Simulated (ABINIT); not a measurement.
# Germanium: vibrational entropy S against temperature, fitted and tested on a withheld row

System: Germanium, 2 Ge in the cell, space group Fd-3m. Cell as run: a = 3.946, b = 3.946, c = 3.946 Å, angles 60.0, 60.0, 60.0°, 2 atoms. From the study “Germanium (Fd-3m): from the cell to the phonon bands”.

Method: DFT LDA, scalar-relativistic, plane waves, HGH norm-conserving pseudopotentials (ABINIT 10.8.3). Settings shared by all rows: cutoff 20 Ha, 12×12×12 k-mesh, nonlocal form spherical harmonics, Gaussian occupations, smearing width 0.01 Ha, 4×4×4 q-mesh, DOS mesh 14×14×14. These are harmonic frequencies at zero temperature: anharmonic shifts and linewidths and thermal expansion are left out. The HGH files keep few electrons and have no core correction, which is cheap but rough for Ge.

Harmonic thermodynamic functions per atom, summed over the density of states scaled to three modes an atom; melting is ignored.

Computed values, one withheld:

| temperature (K) | vibrational entropy S (J/mol-atom/K) |
| --- | --- |
| 0 | 0.00 |
| 50 | 3.33 |
| 100 | 10.28 |
| 200 | 22.68 |
| 300 | 31.64 |
| 400 | 38.40 |
| 500 | 43.76 |
| 600 | ? |
| 700 | 51.98 |
| 800 | 55.26 |
| 900 | 58.17 |
| 1000 | 60.78 |

**Question.** Fit the rows given and predict the vibrational entropy S at temperature = 600 K.

**Law.** At high temperature the harmonic entropy is S = 3R [ln(T/θ₀) + 1] + b/T², with kθ₀ the geometric mean of ħω, so S − 3R ln T is a straight line in 1/T² (3R = 24.943 J/(mol K), T in K). Only rows from 300 K up are used. In symbols, S − 3R ln T = c0 + c1 (10⁴/T²), with vibrational entropy S in J/mol-atom/K.

**Fit.** Least squares on 7 rows: the means are 0.0388556 for 10⁴/T² and -111.266 for S − 3R ln T; the sums about the means are Sxx = 0.00819644 and Sxy = 0.0726124. So c1 = Sxy/Sxx = 8.859 and c0 = -111.266 − c1 × 0.0388556 = -111.61.

| temperature (K) | 10⁴/T² | S − 3R ln T | computed | fit | computed − fit |
| --- | --- | --- | --- | --- | --- |
| 300 | 0.11111 | -110.6317 | 31.64 | 31.646 | -0.006 |
| 400 | 0.0625 | -111.0475 | 38.40 | 38.391 | 0.009 |
| 500 | 0.04 | -111.2535 | 43.76 | 43.758 | 0.002 |
| 700 | 0.020408 | -111.4262 | 51.98 | 51.977 | 0.003 |
| 800 | 0.015625 | -111.4769 | 55.26 | 55.265 | -0.005 |
| 900 | 0.012346 | -111.5049 | 58.17 | 58.174 | -0.004 |
| 1000 | 0.01 | -111.5229 | 60.78 | 60.781 | -0.001 |

The intercept is 3R (1 − ln θ₀), so θ₀ = exp(1 − c0/3R) = 239 K, or 166 cm⁻¹.

**Prediction.** At temperature = 600 K, 10⁴/T² = 0.027778, the fit gives S − 3R ln T = -111.3639, so the law predicts 48.197 J/mol-atom/K. The computed value is 48.20 J/mol-atom/K, within one unit of its last digit of the prediction. The row lies between fitted rows, so this is an interpolation.

Wall times in the study that this comes from, which may hold more runs than are used here (ABINIT, LDA, Ge, 2 atoms, k-mesh 12×12×12, cutoff 20 Ha), on shared hosts:

| run | q-mesh | hardware | wall time |
| --- | --- | --- | --- |
| single point | – | 16 MPI ranks of Arm Neoverse V2 | 2 s |
| phonons by linear response | 4×4×4 | 16 MPI ranks of Arm Neoverse V2 | 5.9 min |
| phonon density of states | 4×4×4 | 1 thread of Arm Neoverse V2 | 0.65 s |

Each time is that of one step. Some steps read the files of earlier runs, which need not all be listed here.

[Hosts, paths, dates, database ids (printed as entryN), source tags and the programs' standing remarks are cut or masked in the printed files.]
